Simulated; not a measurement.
# HgS (Fm-3m): Grüneisen parameters, part 2 of 2

Aim: how the phonons of HgS (Fm-3m) shift with volume, and the thermal expansion that follows.

DFT PBEsol, scalar-relativistic, plane waves, PAW; PAW set soft_1.

So far, highest frequency on the path or at a solved wavevector (cm⁻¹): step 2 (the dispersion) 255.

### Step 4. Phonons at the other volume, volume ratio 0.97

The phonons are repeated at this volume on the same k and q meshes.

Contents of input.yaml:

```yaml
crystal:
  lattice:
    - [0.0, 2.698636816, 2.698636816]
    - [2.698636816, 0.0, 2.698636816]
    - [2.698636816, 2.698636816, 0.0]
  atoms:
    - { symbol: Hg, position: [0.0, 0.0, 0.0] }
    - { symbol: S, position: [0.5, 0.5, 0.5] }
kpoints:
  mp_grid: { grid: [16, 16, 16] }
hamiltonian:
  xc: pbesol
  pseudopotentials: { kind: paw, paw: { folder: soft_1 }, xc_functional: pbe }
scf:
  occupations: { method: methfessel_paxton, width: 0.2 }
output:
  eigenvalues: true
phonons:
  method: dfpt
  qmesh: [4, 4, 4]
  temperatures: { t_max: 1000, t_step: 50 }
  qpath:
    path:
      - [[0.0, 0.0, 0.0], [0.5, 0.0, 0.5], [0.625, 0.25, 0.625]]
      - [[0.375, 0.375, 0.75], [0.0, 0.0, 0.0], [0.5, 0.5, 0.5], [0.5, 0.25, 0.75], [0.5, 0.0, 0.5]]
    npoints: 10
```

The run is started by

```bash
dft run input.yaml --threads 4 --pin off --max-ram 10240MiB --backend cpu --events-out ev --progress --plain --runs-dir out
```

Numbers of over 12 decimals in the logs are rounded to 6 here.

What it wrote:

```text
[...]
Crystal: 2 atoms, lattice volume = 39.306 Å³
Basis set: ecut = 420 eV, 749 PW (Γ), exchange–correlation on 54×54×54 points (8 copies of the dense FFT grid, shifted against one another)
Bands: 17, of which v1, the nominal top of the filled ones, is band 13 counted from 1 (12 counted from 0)
Symmetry: 48 space group operations
k-points: 145 of 4096
[...]
SCF iter   1: F=—  HF=-14555.026358 eV  |F-HF|=—  |Δ(HF+E_count)|=         —  Δρ=2.28e-2  dr2=1.98e-1  ethr=3.10e-3  ⟨swp⟩=6.4  Hψ=13294  notcnv=0
[...]
SCF iter   9: F=-14554.981051 eV  HF=-14554.981051 eV  |F-HF|=9.09e-12  |Δ(HF+E_count)|=  5.02e-10  S|Δr|=    0.00e0  Δρ=1.26e-7  dr2=5.83e-12  ethr=1.00e-12  ⟨swp⟩=5.2  Hψ=13075  notcnv=0
SCF 1 converged in 9 iterations: F = -14554.981051 eV  dr2 = 5.83e-12
[...]
SCF iter   4: F=-14554.981051 eV  HF=-14554.981051 eV  |F-HF|=1.82e-12  |Δ(HF+E_count)|=  9.09e-12  S|Δr|=    0.00e0  Δρ=3.91e-8  dr2=6.47e-13  ethr=1.00e-12  ⟨swp⟩=3.5  Hψ=6356  notcnv=0
SCF 2 converged in 4 iterations: F = -14554.981051 eV  dr2 = 6.47e-13
[...]
NSCF: frozen V_eff on 145 k-points
WARN: eigensolver did not converge (k=23): 1 band(s) unlocked after 20 sweeps at ethr=1.53e-12 eV (storage-precision floor; scheduled 1.00e-12 eV) (lowest unlocked band 16, counted from 0; max residual 3.23e-6 eV among the unlocked bands, 3.23e-6 eV over every band; other slots of this pass that fall short are told together in one closing line; warning suppressed until the next SCF loop or pass starts)
[...]
SCF converged after 9 iterations
[...]
Free energy (F): -14554.981051 eV
[...]
Internal energy: -14554.978292 eV  (E = F + TS)
E sigma→0 (E₀):  -14554.980362 eV
Entropy (-TS):   -0.002759 eV (-1.380 meV/atom)
Fermi energy:    12.008624 eV
[...]
--- Band table (eV; the first three rows and the last of 145) ---
  k-point 0: bands = [... 9 lower, 5.4501, 10.4917, 10.4917, 10.4917, 11.3972, 21.5120, 21.5120, 21.5120]
  k-point 1: bands = [... 9 lower, 5.4617, 9.8996, 10.5550, 10.5550, 12.0063, 20.8301, 21.4172, 21.4172]
  k-point 2: bands = [... 9 lower, 5.5059, 9.0593, 10.7340, 10.7340, 12.8961, 19.8222, 20.9483, 20.9483]
  k-point 144: bands = [... 9 lower, 6.5677, 7.9915, 8.2531, 8.2531, 14.4522, 18.3483, 19.3106, 19.3106]
[...]
ASR residual: 3.845e-5 → 0.000e0 eV/Å²; symmetrization residual: 5.383e-7 eV/Å²
  ASR residual per site (eV/Å²): 3.16e-5 3.84e-5
  Γ frequencies (cm⁻¹): 0.00 0.00 0.00 163.83 163.83 163.83
--- Phonons (arbitrary-q DFPT): 8 irreducible q on the 4×4×4 mesh ---
[...]
interpolated dispersion: 62 rows × 6 modes
[...]
```

Run time: 9.8 min. Hardware: 4 threads of Arm Neoverse V1, shared host; peak memory 5.3 GiB; 38 min of CPU time.

Numbers from this step:

```
sum-rule residual before enforcement                    : 3.84e-5 eV/Å²
lowest frequency on the path                            : -110.5 cm⁻¹
highest frequency on the path or at a solved wavevector : 271.3 cm⁻¹
highest optical mode at the zone centre (no LO-TO term) : 163.8 cm⁻¹
lowest optical zone-centre mode                         : 163.8 cm⁻¹
lowest mode on the q mesh (acoustic modes at Γ apart)   : -110.5 cm⁻¹
```

Frequencies (cm⁻¹) solved at each irreducible wavevector; negative means imaginary. Frequencies by wavevector, by row:

| q in reciprocal lattice units | star | mode 1 | mode 2 | mode 3 | mode 4 | mode 5 | mode 6 |
| --- | --- | --- | --- | --- | --- | --- | --- |
| 0 0 0 | 1 | 0 | 0 | 0 | 163.8 | 163.8 | 163.8 |
| 0 0 0.25 | 8 | 18.6 | 18.6 | 82.3 | 101.9 | 101.9 | 214.9 |
| 0 0 -0.5 | 4 | -110.5 | -110.5 | 74.2 | 74.2 | 113.5 | 243 |
| 0 0.25 0.25 | 6 | 36.3 | 36.3 | 87.4 | 181 | 192.1 | 192.1 |
| 0 0.25 -0.5 | 24 | 56.4 | 68 | 87.9 | 149.9 | 192.5 | 242.3 |
| 0 0.25 -0.25 | 12 | -80.1 | 51.3 | 74.6 | 98.9 | 218.2 | 221.2 |
| 0 -0.5 -0.5 | 3 | 45.5 | 45.5 | 66.5 | 213.5 | 213.5 | 271.2 |
| 0.25 -0.5 -0.25 | 6 | 59.2 | 59.2 | 84.7 | 149.5 | 245.2 | 245.2 |

The highest optical mode at the zone centre (no LO-TO term) is 163.8 cm⁻¹, +17.4 cm⁻¹ against the base run.

### Step 5. Relaxing at another volume, volume ratio 1.03

The volume is scaled by 1.03 and held; symmetry leaves nothing to relax, so this is a single point. The modes can then be followed against volume.

input.yaml, the sections that differ from step 4:

```yaml
crystal:
  lattice:
    - [0.0, 2.7531694238, 2.7531694238]
    - [2.7531694238, 0.0, 2.7531694238]
    - [2.7531694238, 2.7531694238, 0.0]
  atoms:
    - { symbol: Hg, position: [0.0, 0.0, 0.0] }
    - { symbol: S, position: [0.5, 0.5, 0.5] }
output:
  forces: true
  stress: true
  eigenvalues: true
# kpoints, hamiltonian, scf: as in step 4
# phonons: removed
```

What it wrote:

```text
[...]
Crystal: 2 atoms, lattice volume = 41.738 Å³
Basis set: ecut = 420 eV, 869 PW (Γ), exchange–correlation on 54×54×54 points (8 copies of the dense FFT grid, shifted against one another)
Bands: 17, of which v1, the nominal top of the filled ones, is band 13 counted from 1 (12 counted from 0)
Symmetry: 48 space group operations
[...]
k-points: 145 of 4096
[...]
--- Band table (eV; the first three rows and the last of 145) ---
  k-point 0: bands = [... 9 lower, 4.5510, 9.5207, 9.5207, 9.5207, 10.0248, 20.3361, 20.3361, 20.3361]
  k-point 1: bands = [... 9 lower, 4.5622, 8.8553, 9.5752, 9.5752, 10.7064, 19.6802, 20.2299, 20.2299]
  k-point 2: bands = [... 9 lower, 4.6001, 8.0394, 9.7296, 9.7296, 11.5704, 18.6753, 19.7227, 19.7227]
  k-point 144: bands = [... 9 lower, 5.4836, 7.0758, 7.4097, 7.4097, 13.1154, 17.1193, 18.1289, 18.1289]
[key lines of the parts left out:]
SCF converged after 7 iterations
Free energy (F): -14554.982161 eV
Fermi energy:    10.841683 eV
P = ⅓ Tr σ = -2.2355 GPa (-22.355 kbar)
```

Wall time 1.8 s (4 threads); peak memory 0.38 GiB; 6.2 s of CPU time.

This step gave:

- pressure: -2.236 GPa
- volume per atom: 20.87 Å³

The run ends at a pressure of -2.24 GPa.

### Step 6. Phonons at the other volume, volume ratio 1.03

The phonons are repeated at this volume on the same k and q meshes.

Changes to input.yaml since step 5:

```diff
@@ -16,4 +16,11 @@
 output:
-  forces: true
-  stress: true
   eigenvalues: true
+phonons:
+  method: dfpt
+  qmesh: [4, 4, 4]
+  temperatures: { t_max: 1000, t_step: 50 }
+  qpath:
+    path:
+      - [[0.0, 0.0, 0.0], [0.5, 0.0, 0.5], [0.625, 0.25, 0.625]]
+      - [[0.375, 0.375, 0.75], [0.0, 0.0, 0.0], [0.5, 0.5, 0.5], [0.5, 0.25, 0.75], [0.5, 0.0, 0.5]]
+    npoints: 10
```

What it wrote:

```text
[...]
Crystal: 2 atoms, lattice volume = 41.738 Å³
Basis set: ecut = 420 eV, 869 PW (Γ), exchange–correlation on 54×54×54 points (8 copies of the dense FFT grid, shifted against one another)
Bands: 17, of which v1, the nominal top of the filled ones, is band 13 counted from 1 (12 counted from 0)
Symmetry: 48 space group operations
k-points: 145 of 4096
[...]
k-point 144: bands = [... 9 lower, 5.4836, 7.0758, 7.4097, 7.4097, 13.1154, 17.1193, 18.1288, 18.1288]
[...]
ASR residual: 3.622e-5 → 0.000e0 eV/Å²; symmetrization residual: 1.212e-6 eV/Å²
  ASR residual per site (eV/Å²): 3.62e-5 2.26e-5
  Γ frequencies (cm⁻¹): 0.00 0.00 0.00 129.05 129.05 129.05
--- Phonons (arbitrary-q DFPT): 8 irreducible q on the 4×4×4 mesh ---
[...]
interpolated dispersion: 62 rows × 6 modes
[...]
[key lines of the parts left out:]
SCF converged after 9 iterations
Free energy (F): -14554.982161 eV
Fermi energy:    10.841661 eV
```

The job ended after 10 min (4 threads; peak memory 5.6 GiB; 40 min of CPU time).

This step gave:

```
sum-rule residual before enforcement                    : 3.62e-5 eV/Å²
lowest frequency on the path                            : -143.3 cm⁻¹
highest frequency on the path or at a solved wavevector : 240.6 cm⁻¹
highest optical mode at the zone centre (no LO-TO term) : 129.1 cm⁻¹
lowest optical zone-centre mode                         : 129.1 cm⁻¹
lowest mode on the q mesh (acoustic modes at Γ apart)   : -143.3 cm⁻¹
```

Frequencies (cm⁻¹) solved at each irreducible wavevector; negative means imaginary. Frequencies by wavevector, by row:

```csv
q in reciprocal lattice units,star,mode 1,mode 2,mode 3,mode 4,mode 5,mode 6
0 0 0,1,0,0,0,129.1,129.1,129.1
0 0 0.25,8,-52.6,-52.6,63.8,63.8,74.3,186.1
0 0 -0.5,4,-143.3,-143.3,63.9,63.9,103.2,214.6
0 0.25 0.25,6,35.2,35.2,74.8,150.4,159.6,159.6
0 0.25 -0.5,24,51.8,60.4,78.8,108.5,159.9,212.2
0 0.25 -0.25,12,-123.8,47.7,64.2,87.9,189.9,190
0 -0.5 -0.5,3,43.4,43.4,60.5,182.2,182.2,240.6
0.25 -0.5 -0.25,6,54.4,54.4,74.1,111.1,214.3,214.3
```

The highest optical mode at the zone centre (no LO-TO term) is 129.1 cm⁻¹, -17.4 cm⁻¹ against the base run.

### Step 7. Grüneisen parameters

The Grüneisen parameter of a mode is minus the logarithmic change of its frequency with volume, −d ln ω / d ln V; weighted by heat capacity it gives the expansion.

This step gave:

```
bulk modulus : 81.8 GPa
```

The phonon branches at the labelled points (cm⁻¹):

| point | branch 1 | branch 2 | branch 3 | branch 4 | branch 5 | branch 6 |
| --- | --- | --- | --- | --- | --- | --- |
| Γ | 0 | 0 | 0 | 146 | 146 | 146 |
| halfway | 36 | 36 | 81 | 165 | 176 | 176 |
| X | 45 | 45 | 64 | 197 | 197 | 255 |
| halfway | 49 | 56 | 63 | 182 | 200 | 253 |
| U | 57 | 60 | 75 | 136 | 206 | 244 |
| jump to K | 57 | 60 | 75 | 136 | 206 | 244 |
| halfway | -98 | 42 | 67 | 86 | 178 | 191 |
| Γ | 0 | 0 | 0 | 146 | 146 | 146 |
| halfway | -30 | -30 | 78 | 81 | 81 | 200 |
| L | -130 | -130 | 69 | 69 | 108 | 228 |
| halfway | 23 | 66 | 70 | 92 | 165 | 227 |
| W | 57 | 57 | 79 | 130 | 229 | 229 |
| halfway | 50 | 62 | 65 | 168 | 207 | 249 |
| X | 45 | 45 | 64 | 197 | 197 | 255 |

The same for volume x 0.97:

```csv
point,branch 1,branch 2,branch 3,branch 4,branch 5,branch 6
Γ,0,0,0,164,164,164
X,46,46,66,214,214,271
U,59,62,79,156,221,260
K,59,62,79,156,221,260
Γ,0,0,0,164,164,164
L,-110,-110,74,74,114,243
W,59,59,85,150,245,245
X,46,46,66,214,214,271
```

The same for volume x 1.03:

| point | branch 1 | branch 2 | branch 3 | branch 4 | branch 5 | branch 6 |
| --- | --- | --- | --- | --- | --- | --- |
| Γ | 0 | 0 | 0 | 129 | 129 | 129 |
| X | 43 | 43 | 60 | 182 | 182 | 241 |
| U | 55 | 56 | 71 | 115 | 191 | 229 |
| K | 55 | 56 | 71 | 115 | 191 | 229 |
| Γ | 0 | 0 | 0 | 129 | 129 | 129 |
| L | -143 | -143 | 64 | 64 | 103 | 215 |
| W | 54 | 54 | 74 | 111 | 214 | 214 |
| X | 43 | 43 | 60 | 182 | 182 | 241 |

The first set of phonon branches as a text plot (rows in cm⁻¹):

```
    263 |            **                                        **
    245 |         ***  ****                                 ***
    228 |                  **                  *************
    211 |        *      *******              **         *   ***
    194 |       ********       **          **          *       **
    176 |      *       **       ****      *                   *
    159 |   ****                 ****    *            *      *
    142 |******          **         ******                  *
    124 |                           *     *          *   ***
    107 |                                  *   ******   *
     90 |       *          ****** **         **      ****
     73 |    *** ****    ** ******         ************* *****
     55 |   *        ***********  **      *         *  **********
     38 |  * **********         **  *    *                     **
     21 | ***                     ****  ****          *
      4 |**                          ****
    -14 |                         **
    -31 |                                   *
    -48 |
    -66 |                   *    *           *       *
    -83 |                                          *
   -100 |                    ** *             *     *
   -117 |                      *               ** **
   -135 |                                        *
         Γ           X  U|K            Γ         L        W     X
```

### Step 8. Summary of results

```json
{
 "bulk modulus": "81.8 GPa"
}
```

**Reading.** No expansion is given, because modes are imaginary at one volume or more. The highest optical mode at Γ goes from 164 to 129 cm⁻¹ as the cell grows, a Grüneisen parameter of 3.98. Branches are matched by rank, so values near crossings are rough. With no gap, or one that is small against the smearing, the frequencies hang on the k mesh and the smearing, most of all near Kohn anomalies. Spin-orbit coupling is left out, which can matter for the heavy elements here. The PAW files were made for PBE and serve the other functionals too.

[Logs are printed without paths, hosts, clocks, repeated set-up lines and the standing remarks that a program may print on its own settings, such as how far it seeks lower states.]

[Hosts, paths, dates, database ids (printed as entryN), source tags and the programs' standing remarks are cut or masked in the printed files.]
